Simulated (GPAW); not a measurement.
KClO3 (R3m), Cl K edge of atom 2, with 3 O at 1.51 Å (pyramidal, site symmetry 3m). Method: GPAW, LDA, full core hole (charged cell), 20-atom cell with 7.4 Å between holes, 3×3×3 k points, dipole transitions, Gaussian full width 0.9 eV up to 4 eV, rising linearly to 3.5 eV at 25 eV.

```
K Cl O
1.0
     2.91201    1.68125    3.03490
    -2.91201    1.68125    3.03490
     0.00000   -3.36250    3.03490
K Cl O
1 1 3
Direct
  0.98146 0.98146 0.98146
  0.48914 0.48914 0.48914
  0.41275 0.41275 0.82886
  0.41275 0.82886 0.41275
  0.82886 0.41275 0.41275
```

Energy from the lowest empty level; a common scale on which the isotropic spectrum has a mean of 1 over the first 20 eV.

```csv
E (eV),curve 1,curve 2
-2.0,0.00,0.00
-1.0,0.00,0.40
0.0,1.74,16.92
1.0,7.59,0.80
2.0,0.04,0.00
3.0,0.06,0.01
4.0,0.45,0.24
5.0,0.14,0.27
6.0,0.23,0.29
7.0,0.28,0.58
8.0,0.20,0.56
9.0,0.19,0.44
10.0,0.33,0.66
11.0,0.65,1.27
12.0,1.22,1.92
13.0,1.36,1.47
14.0,0.84,1.06
15.0,0.54,0.87
16.0,0.48,0.81
17.0,0.39,0.79
18.0,0.33,0.74
19.0,0.37,0.66
20.0,0.47,0.52
21.0,0.55,0.39
22.0,0.58,0.30
23.0,0.60,0.26
24.0,0.62,0.27
25.0,0.63,0.29
26.0,0.63,0.33
27.0,0.65,0.36
28.0,0.66,0.38
29.0,0.66,0.40
30.0,0.66,0.41
31.0,0.68,0.41
32.0,0.73,0.40
```

Q: The curves are for the electric vector along different Cartesian axes of the cell as given, averaged over the symmetry-equivalent atoms. Which is which?

Curve 1: along z (c), main maxima 0.7 eV (9.98), 3.8 eV (0.47) and 12.6 eV (1.42). Curve 2: along x (⊥ c) (the other in-plane axis gives the same curve within 3 %), main maxima 0.1 eV (16.94) and 12.0 eV (1.92). A K edge sees empty p states on the absorber. Each direction probes the empty orbitals that point along it. The mesh is coarse (0.31 Å⁻¹ between points), so small maxima may be mesh ripples. The structure is a computed Materials Project entry and may be a hypothetical form.

Wall times in the study that this comes from, which may hold more runs than are used here (GPAW, LDA, KClO3), all on 4 MPI ranks of Arm Neoverse V2, shared host:

| run | atoms | k-mesh | cutoff | spectrum's k-mesh | empty bands | core hole | wall time |
| --- | --- | --- | --- | --- | --- | --- | --- |
| SCF | 5 | 6×6×6 | 500 eV | – | – | – | 13 s |
| core-level spectrum | 5 | 6×6×6 | 500 eV | 5×5×5 | 56 | – | 34 s |
| SCF | 20 | 3×3×3 | 500 eV | – | – | – | 50 s |
| core-level spectrum | 20 | 3×3×3 | 500 eV | 3×3×3 | 214 | FCH | 5.3 min |
| SCF (altered settings) | 20 | 3×3×3 | 120 eV | – | – | – | 12 s |
| core-level spectrum (altered settings) | 20 | 3×3×3 | 120 eV | 2×2×2 | 214 | FCH | 45 s |

[Banner, clock and machine lines of the logs are left out without a mark of their own.]

[Logs are printed without paths, hosts, clocks, repeated set-up lines and the standing remarks that a program may print on its own settings, such as how far it seeks lower states.]

[Hosts, paths, dates, database ids (printed as entryN), source tags and the programs' standing remarks are cut or masked in the printed files.]

[Lists of maxima count a maximum above −3 eV only where it reaches 4 % of the highest in the window and stands out from its surroundings by 2 % of it (1.5 % where it reaches 55 %); shoulders and weaker maxima are passed over, and of the rest the first, up to two pre-edge ones and the few strongest are named.]
